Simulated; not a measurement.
## How C (Diamond, Fd-3m) expands on warming

Aim: the lattice, expansion, heat capacity and bulk modulus of C (Diamond) as it warms.

What experiment has found for this phase:
- volume expansion coefficient 3.5 1e-6/K and bulk modulus 442 GPa near room temperature (given in “High-Throughput Prediction of Finite-Temperature Properties using the Quasi-Harmonic Approximation”, 2016, arXiv:1603.06924)

Program: an electronic-structure code. Level of theory: DFT LDA, scalar-relativistic, plane waves, PAW, in the first sound run; inputs show where later runs differ. Results are calculated unless marked as measured.

### Step 1. Starting point

The structure is cubic, space group Fd-3m (No. 227). The conventional cell has a = 3.567 Å, b = 3.567 Å, c = 3.567 Å, α = 90.00°, β = 90.00°, γ = 90.00°. Nearest to C lie 4 C at 1.54 Å.

### Step 2. A first coarse run

Before spending time, one coarse run tells the gap and the pressure of the starting cell.

File input.yaml:

```yaml
crystal:
  lattice:
    - [0.0, 1.78337, 1.78337]
    - [1.78337, 0.0, 1.78337]
    - [1.78337, 1.78337, 0.0]
  atoms:
    - { symbol: C, position: [0.0, 0.0, 0.0] }
    - { symbol: C, position: [0.25, 0.25, 0.25] }
kpoints:
  mp_grid: { grid: [8, 8, 8] }
hamiltonian:
  xc: lda
scf:
  occupations: { method: gaussian, width: 0.1 }
  lower_state_search: "off"
output:
  forces: true
  stress: true
  eigenvalues: true
```

The run is started by

```sh
$ dft run input.yaml --threads 8 --pin off --max-ram 16384MiB --backend cpu --events-out ev --progress --plain --runs-dir out
```

Numbers of over 12 decimals in the logs are rounded to 6 here.

The program printed:

```text
Engine: dft, aarch64-unknown-linux-gnu
Pseudopotentials: kind: paw
Pseudopotential: C, paw, valence charge 4, recommended cutoff 420 eV (normal), C.paw
Functional definition: SPW92
  exchange = slater_x
  correlation = pw_c
Crystal: 2 atoms, lattice volume = 11.344 Å³
Basis set: ecut = 420 eV, 229 PW (Γ)
Bands: 8, of which v1, the nominal top of the filled ones, is band 4 counted from 1 (3 counted from 0)
Symmetry: 48 space group operations
Space group: Fd-3m (ITA 227), of the structure as read, at distance tolerance 2.2e-5 Å
k-points: 29 of 512
Non-local potential: C, projectors of the file, l = 0: 2, l = 1: 2, l = 2: 1
PAW form: soft (Blöchl's): semilocal exchange-correlation on the pseudo side does not see the compensation charge
PAW frozen core: C, regenerated for the run's functional, and the local potential with it (the file was generated under x = pbe(κ = 0.804, μ = 0.219515), c = pbe(β = 0.066725))
PAW one-centre angular grid: C, 110 points (default); XC on 64 Gauss nodes
Initial density: superposition of atomic densities (neutral atoms: chi_scale 0, normalization atom), corrected by the library's trained network
Initial wavefunctions: pseudopotential atomic-orbital guess
Functional: x = slater, c = lda
SCF iter   1: F=—  HF=-485.971071 eV  |F-HF|=—  |Δ(HF+E_count)|=         —  Δρ=7.12e-3  dr2=1.98e-3  ethr=1.77e-3  ⟨swp⟩=4.5  Hψ=1493  notcnv=0
preconditioner: auto → none  [insulator: Δε(μ)=4.100 eV  Ē_g=19.481 eV  σ=0.100 eV  W_gap=1.00  n_scr=0 (ndim 8)  ℏωp=31.2 eV  f_vac=0.000  D(μ)=0.00/eV (n_scr^D=0)  ε∞_Penn≈3.6]
SCF iter   2: F=—  HF=-485.970625 eV  |F-HF|=—  |Δ(HF+E_count)|=   4.46e-4  Δρ=3.35e-3  dr2=4.39e-4  ethr=2.48e-5  ⟨swp⟩=1.0  Hψ=467  notcnv=0
SCF iter   3: F=—  HF=-485.970504 eV  |F-HF|=—  |Δ(HF+E_count)|=   1.21e-4  Δρ=1.03e-4  dr2=1.09e-6  ethr=5.49e-6  ⟨swp⟩=1.0  Hψ=232  notcnv=0
SCF iter   4: F=—  HF=-485.970505 eV  |F-HF|=—  |Δ(HF+E_count)|=   8.84e-7  Δρ=3.02e-5  dr2=6.86e-8  ethr=1.37e-8  ⟨swp⟩=2.3  Hψ=353  notcnv=0
iter 5 did not close the SCF: its close was put off for the readings that it lacked (scf_convergence_deferred on its scf_iter line)
SCF iter   5: F=-485.970505 eV  HF=-485.970505 eV  |F-HF|=9.69e-10  |Δ(HF+E_count)|=   1.59e-8  Δρ=4.13e-6  dr2=1.53e-9  ethr=8.57e-10  ⟨swp⟩=2.3  Hψ=342  notcnv=0
SCF iter   6: F=-485.970505 eV  HF=-485.970505 eV  |F-HF|=2.33e-12  |Δ(HF+E_count)|=  6.95e-10  Δρ=6.17e-7  dr2=1.07e-11  ethr=1.92e-11  ⟨swp⟩=1.3  Hψ=749  notcnv=0
SCF 1 converged in 6 iterations: F = -485.970505 eV  dr2 = 1.07e-11
  greatest PAW one-centre occupation: 0.635 electrons in one spin orbital (limit 2), on the C atom at site 1 (counted from 0), in its partial waves of l = 0
SCF converged after 6 iterations
Free energy (F): -485.970505 eV
Harris-Foulkes:  -485.970505 eV  (|F-HF|=2.33e-12)
Internal energy: -485.970505 eV  (E = F + TS)
E sigma→0 (E₀):  -485.970505 eV
Fermi energy:    15.113865 eV
--- Per-component energies (eV) ---
  E_band       = 33.226490
  E_kinetic    = 184.441083
  E_local      = -124.338860  (includes V_loc(G=0)·N_el)
  E_nonlocal   = 55.372443
  E_hartree    = 26.560485
  E_xc         = -96.666196
  E_vxc        = -120.324698  (∫ρ·V_xc dr)
  E_paw        = -183.503783  (= ΣΔE_a)
  E_vpaw       = -15.044457  (= ΣTr[D̂ρ^β])
  E_aug_tail   = 0.000021  (compensation charges beyond the density's cutoff)
  E_ewald      = -347.961363
  E_core_change = 0.125665  (= ΣΔE_core)
  E_smearing   = -0.000000  (= −TS)
  E_closure    = 0.000000  (closes the sum)
  Σ components = -485.970505   (vs F -485.970505, Δ=0.00e0)
--- Forces (eV/Å), atoms counted from 1 ---
  atom   1  C     -0.00000000     0.00000000    -0.00000000
  atom   2  C      0.00000000    -0.00000000     0.00000000
  max |Σ_I F_I| component: 6.48e-17 eV/Å
--- Stress (GPa, compression-positive) ---
      -13.083433      -0.000000       0.000000
       -0.000000     -13.083433      -0.000000
       -0.000000      -0.000000     -13.083433
  P = ⅓ Tr σ = -13.0834 GPa (-130.834 kbar)
--- Band table (eV; the first three rows and the last of 29) ---
  k-point 0: bands = ["-8.2651", "13.0625", "13.0625", "13.0625", "18.6017", "18.6017", "18.6017", "26.5600"]
  k-point 1: bands = ["-7.8334", "10.6695", "12.4102", "12.4102", "19.4551", "19.4551", "19.9006", "26.8574"]
  k-point 2: bands = ["-6.5509", "6.5226", "11.3165", "11.3165", "20.7859", "20.7859", "21.2435", "27.6114"]
  k-point 28: bands = ["1.2759", "1.2759", "4.6974", "4.6974", "23.5069", "23.5069", "25.3746", "25.3746"]
```

Wall time 0.66 s (8 threads of Arm Neoverse V2, shared host); peak memory 0.22 GiB; 0.93 s of CPU time.

In the SCF lines HF is the Harris–Foulkes energy and dr2 the Hartree energy of the density residual, in eV; the loop may stop once dr2 is under the threshold and the program's other checks hold. Hψ counts applications of the Hamiltonian.

A gap read on the k-mesh alone can miss the band edges.

This step gave:

```
pressure          : -13.08 GPa
gap on the k-mesh : 4.104 eV
volume per atom   : 5.672 Å³/atom
```

The start is under -13 GPa at this level and looks like an insulator or semiconductor on this mesh.

### Step 3. A loose first relaxation

The start is far from rest, so a relaxation with loose thresholds first brings it near the minimum.

Edit input.yaml of step 2 so:

```diff
@@ -9,3 +9,3 @@
 kpoints:
-  mp_grid: { grid: [8, 8, 8] }
+  mp_grid: { grid: [10, 10, 10] }
 hamiltonian:
@@ -19 +19,6 @@
   eigenvalues: true
+relax:
+  adjacent_minimum: "off"
+  f_tol: 0.05
+  max_steps: 80
+  cell: { stress_tol: 0.5 }
```

The program printed:

```text
[...]
Crystal: 2 atoms, lattice volume = 11.344 Å³
Basis set: ecut = 420 eV, 229 PW (Γ)
Bands: 8, of which v1, the nominal top of the filled ones, is band 4 counted from 1 (3 counted from 0)
Symmetry: 48 space group operations
[...]
k-points: 47 of 1000
[...]
SCF iter   1: F=—  HF=-485.971802 eV  |F-HF|=—  |Δ(HF+E_count)|=         —  Δρ=7.12e-3  dr2=1.99e-3  ethr=1.77e-3  ⟨swp⟩=4.6  Hψ=2425  notcnv=0
[...]
SCF iter   6: F=-485.971191 eV  HF=-485.971191 eV  |F-HF|=1.93e-12  |Δ(HF+E_count)|=  7.24e-10  Δρ=6.19e-7  dr2=1.01e-11  ethr=2.08e-11  ⟨swp⟩=1.4  Hψ=1207  notcnv=0
SCF 1 converged in 6 iterations: F = -485.971191 eV  dr2 = 1.01e-11
[...]
relax step   1: F+E_penalty+E_count = -485.97119109 eV  Δ(F+E_penalty+E_count) = +0.000e0 eV  max|allowed force component| = 9.252e-18 eV/Å  Δτ_max = 0.0000 Å  P = -13.113 GPa  Ω = 11.344 Å³  (6 SCF iters, dr2 threshold 1.00e-7 eV, accepted)
Crystal: 2 atoms, lattice volume = 11.141 Å³
[...]
iter 1 solved again at ethr=3.05e-5 eV; its pass at ethr=3.10e-3 eV (dr2=2.44e-3 eV) is discarded
[...]
SCF iter   6: F=-485.984456 eV  HF=-485.984456 eV  |F-HF|=5.68e-14  |Δ(HF+E_count)|=  3.01e-12  Δρ=7.32e-8  dr2=2.07e-13  ethr=1.00e-12  ⟨swp⟩=1.0  Hψ=951  notcnv=0
SCF 2 converged in 6 iterations: F = -485.984456 eV  dr2 = 2.07e-13
[...]
relax step   2: F+E_penalty+E_count = -485.98445577 eV  Δ(F+E_penalty+E_count) = -1.326e-2 eV  max|allowed force component| = 9.714e-17 eV/Å  Δτ_max = 0.0000 Å  P = -5.076 GPa  Ω = 11.141 Å³  energy of the carried Pulay correction = +1.679e-3 eV  (6 SCF iters, dr2 threshold 2.00e-7 eV, accepted)
Crystal: 2 atoms, lattice volume = 11.016 Å³
Basis set: ecut = 420 eV, 181 PW (Γ)
[...]
SCF iter   6: F=-485.987416 eV  HF=-485.987416 eV  |F-HF|=0.00e0  |Δ(HF+E_count)|=  8.53e-13  Δρ=2.69e-8  dr2=3.06e-14  ethr=1.00e-12  ⟨swp⟩=1.0  Hψ=951  notcnv=0
SCF 3 converged in 6 iterations: F = -485.987416 eV  dr2 = 3.06e-14
[...]
relax step   3: F+E_penalty+E_count = -485.98741586 eV  Δ(F+E_penalty+E_count) = -2.960e-3 eV  max|allowed force component| = 1.758e-16 eV/Å  Δτ_max = 0.0000 Å  P = +0.188 GPa  Ω = 11.016 Å³  energy of the carried Pulay correction = +2.725e-3 eV  (6 SCF iters, dr2 threshold 2.00e-7 eV, accepted)
[...]
SCF iter   7: F=-485.985268 eV  HF=-485.985268 eV  |F-HF|=5.68e-14  |Δ(HF+E_count)|=  1.14e-13  Δρ=2.42e-10  dr2=5.07e-18  ethr=1.00e-12  ⟨swp⟩=1.0  Hψ=940  notcnv=0
SCF 4 converged in 7 iterations: F = -485.985268 eV  dr2 = 5.07e-18
relax step   4: F+E_penalty+E_count = -485.98526827 eV  Δ(F+E_penalty+E_count) = +2.148e-3 eV  max|allowed force component| = 1.480e-16 eV/Å  Δτ_max = 0.0000 Å  P = -0.132 GPa  Ω = 11.016 Å³  stress off target by 1.32e-1 GPa  SCF on the basis re-selected at this cell (its energy is not comparable with the rows above)  (7 SCF iters)
basis re-selected at this cell: Δ(F+E_penalty+E_count) = +2.148e-3 eV, ΔP = -0.321 GPa vs the last step (what re-selecting the basis moved, of the pressure what is left beyond the Pulay correction that the steps carried, after the strain that the cell walked since its last selection, with what the two solves' SCF thresholds leave and, on support functions, any second-order correction that the steps lacked; it is no m [...]
SCF converged after 7 iterations
Free energy (F): -485.985268 eV
[...]
Internal energy: -485.985268 eV  (E = F + TS)
E sigma→0 (E₀):  -485.985268 eV
Fermi energy:    15.699569 eV
[...]
--- Stress (GPa, compression-positive) ---
       -0.132482      -0.000000      -0.000000
       -0.000000      -0.132482      -0.000000
       -0.000000      -0.000000      -0.132482
  P = ⅓ Tr σ = -0.1325 GPa (-1.325 kbar)
--- Band table (eV; the first three rows and the last of 47) ---
[...]
--- Relaxed structure (3 steps of the walk, 3 accepted, 1 SCFs on fresh bases) ---
  F+E_penalty+E_count = -485.98526827 eV   max|allowed force component| = 1.480e-16 eV/Å   (the final SCF, on the basis selected at the relaxed cell)
  cell:  # Å, volume = 11.0164 Å³
    - [0, 1.766050, 1.766050]
    - [1.766050, 0, 1.766050]
    - [1.766050, 1.766050, 0]
  atoms:
    - { symbol: C, position: [0, 0, 0] }
    - { symbol: C, position: [0.25, 0.25, 0.25] }
```

The job ended after 0.63 s (8 threads; peak memory 0.24 GiB).

The steps of the relaxation:

| step | energy less that of the first step (eV) | largest force component (eV/Å) | pressure (GPa) | volume (Å³) |
| --- | --- | --- | --- | --- |
| 1 | 0.0000 | 0.0000 | -13.11 | 11.34 |
| 2 | -0.0133 | 0.0000 | -5.08 | 11.14 |
| 3 | -0.0162 | 0.0000 | 0.19 | 11.02 |
| 4* | -0.0141 | 0.0000 | -0.13 | 11.02 |

Relaxation steps marked * repeat the geometry before them on a plane-wave basis chosen anew for their cell, so energy and pressure can jump there.

The run keeps the 48 symmetry operations that it works with, so distortions that break them were not tested.

| conventional cell, symmetrised | before | after | change |
| --- | --- | --- | --- |
| a (Å) | 3.567 | 3.532 | -1.0 % |
| b (Å) | 3.567 | 3.532 | -1.0 % |
| c (Å) | 3.567 | 3.532 | -1.0 % |
| volume (Å³/atom) | 5.67 | 5.51 | -2.9 % |

The relaxed structure:

```xyz
2
Lattice="0.0000 1.7660 1.7660 1.7660 0.0000 1.7660 1.7660 1.7660 0.0000" Properties=species:S:1:pos:R:3 pbc="T T T"
C     0.0000    0.0000    0.0000
C     0.8830    0.8830    0.8830
```

This step gave:

```
pressure          : -0.1325 GPa
gap on the k-mesh : 4.206 eV
volume per atom   : 5.508 Å³/atom
```

The relaxation ends with a pressure of -0.13 GPa.

### Step 4. Finding the static equilibrium

Phonons are second derivatives about a minimum, so cell and atoms are relaxed first, inside the symmetry of the start.

File input.yaml:

```yaml
crystal:
  lattice:
    - [0.0, 1.7660495862, 1.7660495862]
    - [1.7660495862, 0.0, 1.7660495862]
    - [1.7660495862, 1.7660495862, 0.0]
  atoms:
    - { symbol: C, position: [0.0, 0.0, 0.0] }
    - { symbol: C, position: [0.25, 0.25, 0.25] }
kpoints:
  mp_grid: { grid: [12, 12, 12] }
hamiltonian:
  xc: lda
scf:
  occupations: { method: gaussian, width: 0.02 }
  lower_state_search: "off"
output:
  forces: true
  stress: true
  eigenvalues: true
  write_density: true
  write_potential: true
  elf: true
  volumetric_format: npy
relax:
  adjacent_minimum: "off"
  f_tol: 0.005
  max_steps: 80
  cell: { stress_tol: 0.05 }
```

The program printed:

```text
[...]
Crystal: 2 atoms, lattice volume = 11.016 Å³
Basis set: ecut = 420 eV, 181 PW (Γ)
Bands: 8, of which v1, the nominal top of the filled ones, is band 4 counted from 1 (3 counted from 0)
Symmetry: 48 space group operations
[...]
k-points: 72 of 1728
[...]
SCF iter   1: F=—  HF=-485.985957 eV  |F-HF|=—  |Δ(HF+E_count)|=         —  Δρ=7.50e-3  dr2=2.31e-3  ethr=1.77e-3  ⟨swp⟩=5.3  Hψ=3799  notcnv=0
[...]
SCF iter   6: F=-485.985276 eV  HF=-485.985276 eV  |F-HF|=3.75e-11  |Δ(HF+E_count)|=   5.49e-9  Δρ=1.05e-6  dr2=6.68e-11  ethr=1.57e-10  ⟨swp⟩=4.2  Hψ=2653  notcnv=0
SCF 1 converged in 6 iterations: F = -485.985276 eV  dr2 = 6.68e-11
[...]
relax step   1: F+E_penalty+E_count = -485.98527577 eV  Δ(F+E_penalty+E_count) = +0.000e0 eV  max|allowed force component| = 1.850e-17 eV/Å  Δτ_max = 0.0000 Å  P = -0.148 GPa  Ω = 11.016 Å³  (6 SCF iters, dr2 threshold 1.00e-7 eV, accepted)
Crystal: 2 atoms, lattice volume = 11.014 Å³
[...]
SCF iter   6: F=-485.985294 eV  HF=-485.985294 eV  |F-HF|=1.71e-13  |Δ(HF+E_count)|=    0.00e0  Δρ=2.07e-9  dr2=1.98e-16  ethr=1.00e-12  ⟨swp⟩=2.4  Hψ=1763  notcnv=0
SCF 2 converged in 6 iterations: F = -485.985294 eV  dr2 = 1.98e-16
relax step   2: F+E_penalty+E_count = -485.98529415 eV  Δ(F+E_penalty+E_count) = -1.838e-5 eV  max|allowed force component| = 1.295e-16 eV/Å  Δτ_max = 0.0000 Å  P = -0.057 GPa  Ω = 11.014 Å³  energy of the carried Pulay correction = +1.705e-5 eV  (6 SCF iters, accepted)
Crystal: 2 atoms, lattice volume = 11.013 Å³
[...]
SCF iter   7: F=-485.985305 eV  HF=-485.985305 eV  |F-HF|=2.27e-13  |Δ(HF+E_count)|=  5.68e-14  Δρ=4.67e-10  dr2=9.04e-18  ethr=1.00e-12  ⟨swp⟩=1.9  Hψ=1643  notcnv=0
SCF 3 converged in 7 iterations: F = -485.985305 eV  dr2 = 9.04e-18
relax step   3: F+E_penalty+E_count = -485.98530496 eV  Δ(F+E_penalty+E_count) = -1.081e-5 eV  max|allowed force component| = 2.405e-16 eV/Å  Δτ_max = 0.0000 Å  P = -0.000 GPa  Ω = 11.013 Å³  energy of the carried Pulay correction = +2.764e-5 eV  (7 SCF iters, accepted)
[...]
SCF iter   7: F=-485.985221 eV  HF=-485.985221 eV  |F-HF|=5.68e-14  |Δ(HF+E_count)|=  1.71e-13  Δρ=4.15e-11  dr2=3.94e-20  ethr=1.00e-12  ⟨swp⟩=1.4  Hψ=1470  notcnv=0
SCF 4 converged in 7 iterations: F = -485.985221 eV  dr2 = 3.94e-20
relax step   4: F+E_penalty+E_count = -485.98522063 eV  Δ(F+E_penalty+E_count) = +8.433e-5 eV  max|allowed force component| = 2.776e-16 eV/Å  Δτ_max = 0.0000 Å  P = -0.006 GPa  Ω = 11.013 Å³  stress off target by 6.24e-3 GPa  SCF on the basis re-selected at this cell (its energy is not comparable with the rows above)  (7 SCF iters)
[...]
SCF converged after 7 iterations
Free energy (F): -485.985221 eV
[...]
Internal energy: -485.985221 eV  (E = F + TS)
E sigma→0 (E₀):  -485.985221 eV
Fermi energy:    15.701645 eV
[...]
--- Stress (GPa, compression-positive) ---
       -0.006235      -0.000000      -0.000000
       -0.000000      -0.006235      -0.000000
       -0.000000      -0.000000      -0.006235
  P = ⅓ Tr σ = -0.0062 GPa (-0.062 kbar)
--- Band table (eV; the first three rows and the last of 72) ---
[...]
--- Relaxed structure (3 steps of the walk, 3 accepted, 1 SCFs on fresh bases) ---
[...]
cell:  # Å, volume = 11.0130 Å³
    - [0, 1.765869, 1.765869]
    - [1.765869, 0, 1.765869]
    - [1.765869, 1.765869, 0]
  atoms:
    - { symbol: C, position: [0, 0, 0] }
    - { symbol: C, position: [0.250000, 0.250000, 0.250000] }
```

The job ended after 0.75 s (8 threads; peak memory 0.25 GiB).

Little changed from the start: no atom moved by 0.005 Å and no cell edge by 0.1 %.

Numbers from this step:

| Item | Value |
| --- | --- |
| pressure | -0.006235 GPa |
| gap on the k-mesh | 4.197 eV |
| volume per atom | 5.506 Å³/atom |

Electrostatic potential energy in the ac plane of a cell with a along [110], b along [-110] and c along [001] of the cube at fractional y = 0.000, with atoms of C within 0.2 Å of it. With pseudopotentials it is smooth inside the atoms' cores, unlike the true potential.

Ten even steps from '0' (-62 eV) to '9' (15 eV), each cell a mean:
```
99867999986799
98402799840279
78402787840278
25766732576673
04899710489971
47999854799985
99999999999999
99999999999999
99999999999999
```
Columns run along a (5.0 Å; values clipped at the 3rd and 97th percentile), rows up along c (3.5 Å), edges of the conventional cell, whose origin can differ from the input's. Atoms in or near the plane, at fractional coordinates: C at (0.00, 0.50), C at (0.50, 0.50), C at (0.25, 0.75), C at (0.75, 0.75).

Valence density in the ac plane of a cell with a along [110], b along [-110] and c along [001] of the cube at fractional y = 0.000, with atoms of C within 0.2 Å of it. It is the smooth field of the valence electrons, not physical close to the nuclei.

Values in e/Å³, 9 rows by 14 columns, each cell a mean:
```
0.1 0.3 0.7 1.1 0.9 0.5 0.2 0.1 0.3 0.7 1.1 0.9 0.5 0.2
0.4 0.6 1.3 1.7 1.6 0.9 0.4 0.4 0.6 1.3 1.7 1.6 0.9 0.4
1.0 1.2 1.7 1.8 1.9 1.5 1.1 1.0 1.2 1.7 1.8 1.9 1.5 1.1
1.8 1.7 1.4 1.3 1.4 1.6 1.8 1.8 1.7 1.4 1.3 1.4 1.6 1.8
1.8 1.5 0.8 0.5 0.6 1.1 1.7 1.8 1.5 0.8 0.5 0.6 1.1 1.7
1.4 0.9 0.4 0.2 0.3 0.6 1.2 1.4 0.9 0.4 0.2 0.3 0.6 1.2
0.6 0.4 0.2 0.1 0.1 0.3 0.5 0.6 0.4 0.2 0.1 0.1 0.3 0.5
0.2 0.2 0.2 0.2 0.2 0.2 0.2 0.2 0.2 0.2 0.2 0.2 0.2 0.2
0.1 0.2 0.3 0.4 0.4 0.2 0.1 0.1 0.2 0.3 0.4 0.4 0.2 0.1
```
Columns run along a (5.0 Å), rows up along c (3.5 Å), edges of the conventional cell, whose origin can differ from the input's. Atoms in or near the plane, at fractional coordinates: C at (0.00, 0.50), C at (0.50, 0.50), C at (0.25, 0.75), C at (0.75, 0.75).

ELF in the ac plane of a cell with a along [110], b along [-110] and c along [001] of the cube at fractional y = 0.000, with atoms of C within 0.2 Å of it. It is the smooth field of the valence electrons, not physical close to the nuclei.

Ten even steps from '_' (0.03) to '@' (0.88), each cell a mean:
```
__::++**++--..__::++**++--..
--++++::--++==--++++::--++==
##@@##::++@@%%##@@##::++@@%%
==%%@@##%%@@**==%%@@##%%@@**
..++**==++**::..++**==++**::
++++--__..==++++++--__..==++
++--______::==++--______::==
..____________..____________
____..--::..______..--::..__
```
Columns run along a (5.0 Å), rows up along c (3.5 Å), edges of the conventional cell, whose origin can differ from the input's. Atoms in or near the plane, at fractional coordinates: C at (0.00, 0.50), C at (0.50, 0.50), C at (0.25, 0.75), C at (0.75, 0.75).

(Part 1 of 4 ends here.)

[Logs are printed without paths, hosts, clocks, repeated set-up lines and the standing remarks that a program may print on its own settings, such as how far it seeks lower states.]

[Hosts, paths, dates, database ids (printed as entryN), source tags and the programs' standing remarks are cut or masked in the printed files.]

[A step with changed settings may run another functional than the one named; its input shows which.]
